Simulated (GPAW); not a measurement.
# S K ELNES/XANES of Cu2S (I4_1/amd) from DFT, part 2 of 2

What does one-electron theory with a core hole give for the S K edge of Cu2S (I4_1/amd)?

GPAW 26.7.0; X-ray absorption from dipole matrix elements to empty bands, plane-wave PAW LDA.

So far. Step 2 (The field without a hole): The mesh shows no gap, so the system is treated as a metal and the core electron is put at the Fermi level (neutral cell). Step 3 (Spectrum without a core hole, S atom 5): Main maxima below 24 eV (height): 3.0 eV (1.99), 6.1 eV (1.34) and 10.9 eV (1.00). A K edge sees empty p states on the absorber.

### 5. Spectrum with XCH, S atom 5

The holes are 7.0 Å apart. In GPAW the data set carries the hole's charge, so charge=0 means a charged cell and charge=-1 a neutral one. The excited electron is kept in the cell, where it fills the lowest empty states and screens the hole. After the field has converged, empty bands are computed with the density fixed and the dipole matrix elements are summed.

Contents of xas.py:

```python
import numpy as np
from ase import Atoms
from ase.parallel import parprint, paropen
from gpaw import GPAW, PW, FermiDirac, Mixer, MixerDif, setup_paths
from gpaw.test import gen
setup_paths.insert(0, '.')
gen('S', name='fch1s', xcname='LDA', corehole=(1, 0, 1), write_xml=True)
from gpaw.mpi import world
world.barrier()

atoms = Atoms('Cu12S6',
    cell=[[0, 7.00623224, 0],
     [7.00623224, 0, 0],
     [-3.50311612, -3.50311612, -5.70853839]],
    scaled_positions=[[0.375, 0.625, 0.75],
     [0.04166667, 0.29166667, 0.08333333],
     [0.70833333, 0.95833333, 0.41666667],
     [0.20833333, 0.95833333, 0.91666667],
     [0.875, 0.625, 0.25],
     [0.54166667, 0.29166667, 0.58333333],
     [0.375, 0.125, 0.75],
     [0.04166667, 0.79166667, 0.08333333],
     [0.70833333, 0.45833333, 0.41666667],
     [0.70833333, 0.95833333, 0.91666667],
     [0.375, 0.625, 0.25],
     [0.04166667, 0.29166667, 0.58333333],
     [0.83333333, 0.83333333, 0.66666667],
     [0.5, 0.5, 0],
     [0.16666667, 0.16666667, 0.33333333],
     [0.91666667, 0.41666667, 0.83333333],
     [0.58333333, 0.08333333, 0.16666667],
     [0.25, 0.75, 0.5]],
    pbc=True)
atoms.calc = calc = GPAW(legacy_gpaw=True, mode=PW(430, force_complex_dtype=True), xc='LDA', setups={12: 'fch1s'},
    kpts={'size': (3, 3, 3), 'gamma': True}, occupations=FermiDirac(0.1),
    charge=-1, mixer=Mixer(0.1, 5, 50), maxiter=150,
    convergence={'density': 0.0001, 'eigenstates': 1e-6}, txt='scf.txt')
energy = atoms.get_potential_energy() + calc.get_reference_energy()
ef = calc.get_fermi_level()
out = dict(energy=energy, fermi=ef, forces=atoms.get_forces().tolist())
parprint(f'all-electron energy {energy:.4f} eV, Fermi level {ef:.4f} eV')
ev = np.array([[calc.get_eigenvalues(k, s) for k in range(len(calc.get_ibz_k_points()))] for s in range(calc.get_number_of_spins())])
out['homo'], out['lumo'], out['counts'] = ev[ev < ef].max(), ev[ev > ef].min(), sorted(set((ev < ef).sum((0, 2)).tolist()))
out['filled'] = (ev[:, 0] < ef).sum(1).tolist()

from ase.units import Ha
from gpaw.xas import dipole_matrix_elements
nb = int(calc.get_number_of_electrons() / 2) + 169
top, nb = nb, nb + 8 + nb // 12
nscf = calc.fixed_density(kpts={'size': (4, 4, 4), 'gamma': True}, nbands=nb,
    convergence={'bands': top, 'eigenstates': 5e-3}, maxiter=60, txt='nscf.txt')
cell = atoms.cell.array
ops = [cell.T @ U.T @ np.linalg.inv(cell.T) for U in nscf.wfs.kd.symmetry.op_scc]
E = np.arange(-6, 34, 0.1)
fwhm = np.interp(E, [4, 25], [0.9, 3.5])
Y, X, zero, highest = 0, 0, 1e9, 1e9
for spin in range(nscf.get_number_of_spins()):
    wfs = nscf.wfs
    mine = wfs.bd.get_slice()  # this rank's bands
    A = dipole_matrix_elements(wfs.setups[12])
    eps = np.zeros((wfs.kd.nibzkpts, nb))
    d = np.zeros((3, A.shape[1], wfs.kd.nibzkpts, nb), complex)
    for kpt in wfs.kpt_u:
        if kpt.s == spin and 12 in kpt.P_ani:
            eps[kpt.k, mine] = kpt.eps_n * Ha
            d[:, :, kpt.k, mine] = (kpt.weight * wfs.nspins / 2) ** 0.5 * np.inner(A, kpt.P_ani[12])
    world.sum(eps)
    world.sum(d)
    T = np.einsum('amkn,bmkn->abkn', d, d.conj()).real
    T = sum(np.einsum('ai,ijkn,bj->abkn', R, T, R) for R in ops) / len(ops)
    empty = eps > ef
    zero, highest = min(zero, eps[empty].min()), min(highest, eps[:, top - 1].min())
    lines = [(eps, T, empty)] if spin == 0 else lines + [(eps, T, empty)]
for eps, T, empty in lines:
    f = np.einsum('aakn->akn', T).reshape(3, -1)
    x = eps.ravel() - zero
    w = np.interp(x, E, fwhm) / 2.35482
    g = np.exp(-0.5 * ((E[:, None] - x) / w) ** 2) / (w * (2 * np.pi) ** 0.5)
    Y = Y + (f * empty.ravel()) @ g.T
    X = X + (f * ~empty.ravel()) @ g.T
out.update(E=E.round(2).tolist(), xas=Y.tolist(), xes=X.tolist(), zero=zero, valid=highest - zero, nk=len(eps), nb=nb)
for i in range(0, len(E), 10):
    parprint(f'{E[i]:7.2f}', *(f'{v:10.3e}' for v in Y[:, i]))
import json
with paropen('out.json', 'w') as f:
    json.dump(out, f)
```

Run with:

```
$ OMP_NUM_THREADS=1 mpirun -n 4 gpaw python xas.py
```

Numbers of over 12 decimals in the logs are rounded to 6 here.

The program printed:

```text
Input parameters:
  charge: -1
  convergence: {density: 0.0001,
                eigenstates: 1e-06}
  kpts: {gamma: True,
         size: (3, 3, 3)}
  maxiter: 150
  mixer: {backend: pulay,
          beta: 0.1,
          method: separate,
          nmaxold: 5,
          weight: 50}
  mode: {ecut: 430.0,
         force_complex_dtype: True,
         name: pw}
  occupations: {fixmagmom: False,
                name: fermi-dirac,
                width: 0.1}
  setups: {12: fch1s}

Initialize ...

[... PAW data sets ...]

Reference energy: -601875.638364  # eV

Spin-paired calculation

[... convergence settings ...]
Symmetries present (total): 4
  [... symmetry matrices ...]

27 k-points: 3 x 3 x 3 Monkhorst-Pack grid
8 k-points in the irreducible part of the Brillouin zone
       k-points in crystal coordinates                weights
   0:     0.00000000    0.00000000    0.00000000          1/27
   1:     0.00000000    0.00000000    0.33333333          2/27
   2:     0.00000000    0.33333333    0.00000000          4/27
   3:     0.00000000    0.33333333    0.33333333          2/27
   4:     0.33333333    0.00000000    0.00000000          4/27
   5:     0.33333333    0.00000000    0.33333333          2/27
   6:     0.33333333    0.33333333   -0.33333333          4/27
   7:     0.33333333    0.33333333    0.33333333          8/27

Wave functions: Plane wave expansion
  Cutoff energy: 430.000 eV
  Number of coefficients (min, max): 5655, 5684
  Pulay-stress correction: 0.000000 eV/Ang^3 (de/decut=0.000000)
  Using FFTW library
  Wavefunction extrapolation:
    Improved wavefunction reuse through dual PAW basis

Occupation numbers: Fermi-Dirac:
  width: 0.1000  # eV

Eigensolver
   Davidson(niter=2)

Densities:
  Coarse grid: 40*40*40 grid
  Fine grid: 80*80*80 grid
  Total Charge: 0.000000

Density mixing:
  Method: separate
  Backend: pulay
  Linear mixing parameter: 0.1
  old densities: 5
  Width of damping distribution: 1.1
  Damping of long wavelength oscillations: 50

[... Hamiltonian set-up ...]
Number of atoms: 18
Number of atomic orbitals: 132
Number of bands in calculation: 106
Number of valence electrons: 169
Bands to converge: occupied

... initialized

Initializing position-dependent things.

Density initialized from atomic densities
Creating initial wave functions:
  106 bands from LCAO basis set

                       S Cu
               S

                 CuCu Cu Cu Cu
             S         S
              Cu     S

        Cu Cu    Cu   Cu

                    Cu

Atomic positions and initial magnetic moments

Positions:
   0 Cu     1.751558    0.000000   -4.281404    ( 0.0000,  0.0000,  0.0000)
   1 Cu     1.751558    0.000000   -0.475712    ( 0.0000,  0.0000,  0.0000)
   2 Cu     5.254674    3.503116   -2.378558    ( 0.0000,  0.0000,  0.0000)
   3 Cu     3.503116   -1.751558   -5.232827    ( 0.0000,  0.0000,  0.0000)
   4 Cu     3.503116    5.254674   -1.427135    ( 0.0000,  0.0000,  0.0000)
   5 Cu     0.000000    1.751558   -3.329981    ( 0.0000,  0.0000,  0.0000)
   6 Cu    -1.751558    0.000000   -4.281404    ( 0.0000,  0.0000,  0.0000)
[...]
15 S      0.000000    3.503116   -4.757115    ( 0.0000,  0.0000,  0.0000)
  16 S     -0.000000    3.503116   -0.951423    ( 0.0000,  0.0000,  0.0000)
  17 S      3.503116    0.000000   -2.854269    ( 0.0000,  0.0000,  0.0000)

Unit cell:
           periodic     x           y           z      points  spacing
  1. axis:    yes    0.000000    7.006232    0.000000    40     0.1493
  2. axis:    yes    7.006232    0.000000    0.000000    40     0.1493
  3. axis:    yes   -3.503116   -3.503116   -5.708538    40     0.1427

  Lengths:   7.006232   7.006232   7.558509
  Angles:  117.611026 117.611026  90.000000

Effective grid spacing dv^(1/3) = 0.1636

iter:   1  -109.585918
iter:   2   -97.931745   -0.58  -1.19
iter:   3   -94.609390   -0.93  -1.44
iter:   4   -94.347936   -1.94  -1.66
iter:   5   -94.138319   -2.31  -1.73
iter:   6   -94.171836   -1.86  -1.98
iter:   7   -94.009738   -2.69  -2.36
iter:   8   -94.000610   -3.07  -2.78
iter:   9   -93.998834c  -3.79  -2.86
iter:  10   -93.998083c  -4.36  -3.25
iter:  11   -93.997625c  -4.89  -3.43
iter:  12   -93.997620c  -5.13  -3.48
iter:  13   -93.997580c  -5.63  -3.62
iter:  14   -93.997594c  -6.41c -3.73
iter:  15   -93.997596c  -6.28c -3.87
iter:  16   -93.997592c  -6.59c -4.10c

Converged after 16 iterations.

Dipole moment: (7.130724, -7.377739, -0.095582) |e|*Ang

Energy contributions relative to reference atoms: (reference = -601875.638364)

Kinetic:        -75.972996
Potential:      +45.210461
External:        +0.000000
XC:             -64.322532
Entropy (-ST):   -0.070222
Local:           +1.122586
SIC:             +0.000000
--------------------------
Free energy:    -94.032703
Extrapolated:   -93.997592

Showing only first 2 kpts
 Kpt  Band  Eigenvalues  Occupancy
  0    82      5.22047    2.00000
  0    83      5.51542    1.99999
  0    84      6.15087    1.99190
  0    85      6.49762    1.76929

  1    82      5.37032    2.00000
  1    83      5.37032    2.00000
  1    84      6.43037    1.87520
[...]
Fermi level: 6.70134

No gap
No difference between direct/indirect transitions

Forces in eV/Ang:
  0 Cu    0.01767    0.00000   -0.02165
  1 Cu    0.09956    0.00000   -0.22831
  2 Cu    0.36515    0.00000    0.40467
  3 Cu    0.00000    0.36515   -0.40467
  4 Cu    0.00000    0.09956    0.22830
  5 Cu    0.00000    0.01768    0.02165
  6 Cu   -0.01767    0.00000   -0.02165
[...]
15 S     0.00000    0.00000    0.14324
 16 S     0.00000    0.00000    0.00002
 17 S     0.00000    0.00000   -0.14323
Scalar-relativistic atomic LDA calculation for S (Sulfur, Z=16)
Core hole in 1s state (1s occupation: 1.0)
450 radial gridpoints.
|------------------------------------------------|
|------------------------------------------------|
[... the atom generator's iteration count ...]

Energy contributions:
-------------------------
Kinetic:     +307.027779
XC:           -20.036781
Potential:   -593.463960
-------------------------
Total:       -306.472962

state      eigenvalue         ekin         rmax
-----------------------------------------------
1s^1.0 :   -94.587655   125.271961        0.063
2s^2.0 :    -9.346963    20.537295        0.374
2p^6.0 :    -7.528664    20.376522        0.303
3s^2.0 :    -1.141348     3.532854        1.290
3p^4.0 :    -0.722112     2.839097        1.384
-----------------------------------------------
(units: Bohr and Hartree)

Generating PAW setup
Kinetic energy of the core from tauc = 289.375410
Cutoffs:
rc(s)=1.840
rc(p)=1.850
rc(d)=1.700
rc(vbar)=1.720
rc(comp)=1.430
rc(nct)=1.850

Kinetic energy of the core states: 288.605682
Charge: 1.0
Core electrons: 9.0
Valence electrons: 6.0
Pseudo-core charge: 0.024693
Shape function alpha=4.890
Pseudo-electron charge 6.344591
state    eigenvalue         norm
--------------------------------
3s(2) :    -1.141348     1.235204
*s    :    -0.141348
3p(4) :    -0.722112     0.962372
*p    :     0.277888
*d    :     0.000000
--------------------------------

Diagonalizing with gridspacing h=0.050

state   all-electron     PAW
-------------------------------
3s:      -1.141348    -1.142157
3p:      -0.722112    -0.722797
*d:                   -0.153507
*f:                   -0.016109
-------------------------------
<dir> UserWarning: Initial realspace grid (35,35,40) inconsistent with symmetries.
  warnings.warn(
<dir> UserWarning: Using symmetrized grid: (40,40,40).

  warnings.warn('Using symmetrized grid: ({},{},{}).\n'.format(*N_c))
<dir> UserWarning: Initial realspace grid (35,35,40) inconsistent with symmetries.
  warnings.warn(
<dir> UserWarning: Initial realspace grid (35,35,40) inconsistent with symmetries.
  warnings.warn(
<dir> UserWarning: Initial realspace grid (35,35,40) inconsistent with symmetries.
  warnings.warn(
<dir> UserWarning: Using symmetrized grid: (40,40,40).

  warnings.warn('Using symmetrized grid: ({},{},{}).\n'.format(*N_c))
<dir> UserWarning: Using symmetrized grid: (40,40,40).

  warnings.warn('Using symmetrized grid: ({},{},{}).\n'.format(*N_c))
<dir> UserWarning: Using symmetrized grid: (40,40,40).

  warnings.warn('Using symmetrized grid: ({},{},{}).\n'.format(*N_c))
all-electron energy -601969.6360 eV, Fermi level 6.7013 eV
[...]
31.00  2.439e-06  2.439e-06  2.178e-06
  32.00  2.445e-06  2.445e-06  2.106e-06
  33.00  2.335e-06  2.335e-06  1.983e-06
```

Run time: 2.9 min. Hardware: 4 MPI ranks of Intel Xeon Platinum 8488C (Sapphire Rapids), shared host; peak memory 0.64 GiB; 12 min of CPU time.

The S K spectrum, S atom 5, excited-electron core hole (neutral cell) (energy from the lowest empty level; intensity scaled to a mean of 1 over the first 20 eV; polarised curves are means over the symmetry-equivalent atoms):

```csv
E (eV),isotropic,ε ⊥ c,ε ∥ c
-2.0,0.00,0.00,0.00
-1.4,0.00,0.00,0.00
-0.8,0.01,0.01,0.01
-0.2,0.19,0.24,0.10
0.4,0.91,1.12,0.50
1.0,1.56,1.70,1.29
1.6,1.85,1.45,2.63
2.2,1.89,1.19,3.30
2.8,1.45,1.14,2.07
3.4,0.70,0.62,0.87
4.0,0.66,0.45,1.09
4.6,1.07,0.87,1.47
5.2,1.44,1.52,1.28
5.8,1.33,1.43,1.12
6.4,1.24,1.23,1.24
7.0,1.01,1.01,1.01
7.6,0.85,0.95,0.65
8.2,0.83,1.03,0.42
8.8,0.85,1.08,0.38
9.4,0.89,1.11,0.46
10.0,0.94,1.12,0.57
10.6,0.92,1.06,0.65
11.2,0.88,0.96,0.71
11.8,0.85,0.88,0.80
12.4,0.85,0.82,0.91
13.0,0.86,0.80,0.98
13.6,0.87,0.80,0.99
14.2,0.87,0.82,0.96
14.8,0.86,0.84,0.91
15.4,0.86,0.86,0.88
16.0,0.87,0.86,0.88
16.6,0.86,0.84,0.91
17.2,0.85,0.81,0.92
17.8,0.82,0.78,0.91
18.4,0.81,0.76,0.90
19.0,0.80,0.76,0.88
19.6,0.79,0.75,0.87
20.2,0.78,0.75,0.85
20.8,0.77,0.74,0.82
21.4,0.77,0.74,0.81
22.0,0.77,0.74,0.83
22.6,0.79,0.76,0.86
23.2,0.83,0.79,0.91
23.8,0.88,0.83,0.97
24.4,0.92,0.87,1.00
25.0,0.94,0.90,1.00
25.6,0.94,0.92,0.98
26.2,0.92,0.91,0.93
26.8,0.88,0.88,0.89
27.4,0.85,0.85,0.86
28.0,0.82,0.82,0.83
28.6,0.81,0.80,0.81
29.2,0.81,0.81,0.80
29.8,0.82,0.83,0.80
30.4,0.84,0.86,0.80
31.0,0.85,0.88,0.79
```

Main maxima below 24 eV (height): 2.0 eV (1.90), 5.3 eV (1.44) and 10.1 eV (0.94). 

The total-energy difference is 2474.46 eV. One term is added: -16.82 eV, since the hole is spin-paired here and a spin-polarised one costs that much less in the free atom (computed apart). The photon energy is then 2457.64 eV. The functional leaves an error in such absolute values: in the free atom LDA prices this hole 9.1 eV below PBE (computed apart), and PBE is itself good to a few eV.

### 6. With and without the hole

Both curves are counted from their own zero, so only the shift of weight within the empty states shows.

```csv
E (eV),no hole,XCH
-2.0,0.00,0.00
-1.0,0.00,0.00
0.0,0.15,0.37
1.0,0.82,1.56
2.0,1.32,1.90
3.0,1.99,1.13
4.0,0.90,0.66
5.0,1.00,1.39
6.0,1.34,1.29
7.0,1.28,1.01
8.0,1.08,0.83
9.0,0.92,0.86
10.0,0.94,0.94
11.0,1.00,0.89
12.0,0.93,0.85
13.0,0.87,0.86
14.0,0.84,0.87
15.0,0.84,0.86
16.0,0.86,0.87
17.0,0.86,0.85
18.0,0.84,0.82
19.0,0.82,0.80
20.0,0.78,0.79
21.0,0.76,0.77
22.0,0.75,0.77
23.0,0.75,0.82
24.0,0.77,0.89
25.0,0.84,0.94
26.0,0.88,0.92
27.0,0.88,0.87
28.0,0.84,0.82
29.0,0.81,0.81
30.0,0.79,0.83
31.0,0.80,0.85
```

With each curve scaled to its own mean, the area from −2 to 6 eV with the hole is 7.7 against 6.8, and the centre of weight from −1 to 20 eV moves by -0.4 eV (first and strongest maxima below 20 eV: 3.0 eV (1.99), 6.1 eV (1.34) and 10.9 eV (1.00) without the hole, 2.0 eV (1.90), 5.3 eV (1.44) and 10.1 eV (0.94) with it); the shape changes all the same, by 29 % r.m.s.

### 7. Results

| Property | Result |
| --- | --- |
| absorber and edge | S K, atom 5 of the ground-state input (counted from 1) |
| surroundings | 4 Cu at 2.26 Å (tetrahedral, site symmetry -4m2) |
| highest intensity below 16 eV | 2.0 eV above the zero, height 1.90 |
| photon energy of the zero, with the added terms | 2457.6 eV (raw 2474.5 eV; LDA puts this hole about 9 eV below PBE, itself good to a few eV) |

What this shows: The S K edge of atom 5, with 4 Cu at 2.26 Å (tetrahedral, site symmetry -4m2), has its highest intensity of the first 16 eV at 2.0 eV above the zero, near 2460 eV in photon energy (LDA puts this hole about 9 eV below PBE, itself good to a few eV), 1.9 times the mean level of the first 20 eV (Gaussian full width 0.9 eV up to 4 eV, rising linearly to 3.5 eV at 25 eV). With each curve scaled to its own mean, the area from −2 to 6 eV with the hole is 7.7 against 6.8, and the centre of weight from −1 to 20 eV moves by -0.4 eV (first and strongest maxima below 20 eV: 3.0 eV (1.99), 6.1 eV (1.34) and 10.9 eV (1.00) without the hole, 2.0 eV (1.90), 5.3 eV (1.44) and 10.1 eV (0.94) with it); the shape changes all the same, by 29 % r.m.s. At the S K edge of atom 5 polarisation matters most near 2.2 eV, where the curves differ by 2.1 on this scale. 1 further run of this session is left out of this account as redundant. The unit cell's mesh shows no gap over 0.35 eV. That is right for a metallic compound; for a small-gap or correlated insulator it would be the fault of the functional or of the assumed magnetic order, and the hole would be screened too well. The mesh is coarse (0.28 Å⁻¹ between points), so small maxima may be mesh ripples. Lifetime broadening is put in by hand, and intensities beyond about 20 eV depend on it and on the partial waves. The structure is a computed Materials Project entry and may be a hypothetical form.

[Banner, clock and machine lines of the logs are left out without a mark of their own.]

[Logs are printed without paths, hosts, clocks, repeated set-up lines and the standing remarks that a program may print on its own settings, such as how far it seeks lower states.]

[Hosts, paths, dates, database ids (printed as entryN), source tags and the programs' standing remarks are cut or masked in the printed files.]

[Lists of maxima count a maximum above −3 eV only where it reaches 4 % of the highest in the window and stands out from its surroundings by 2 % of it (1.5 % where it reaches 55 %); shoulders and weaker maxima are passed over, and of the rest the first, up to two pre-edge ones and the few strongest are named.]
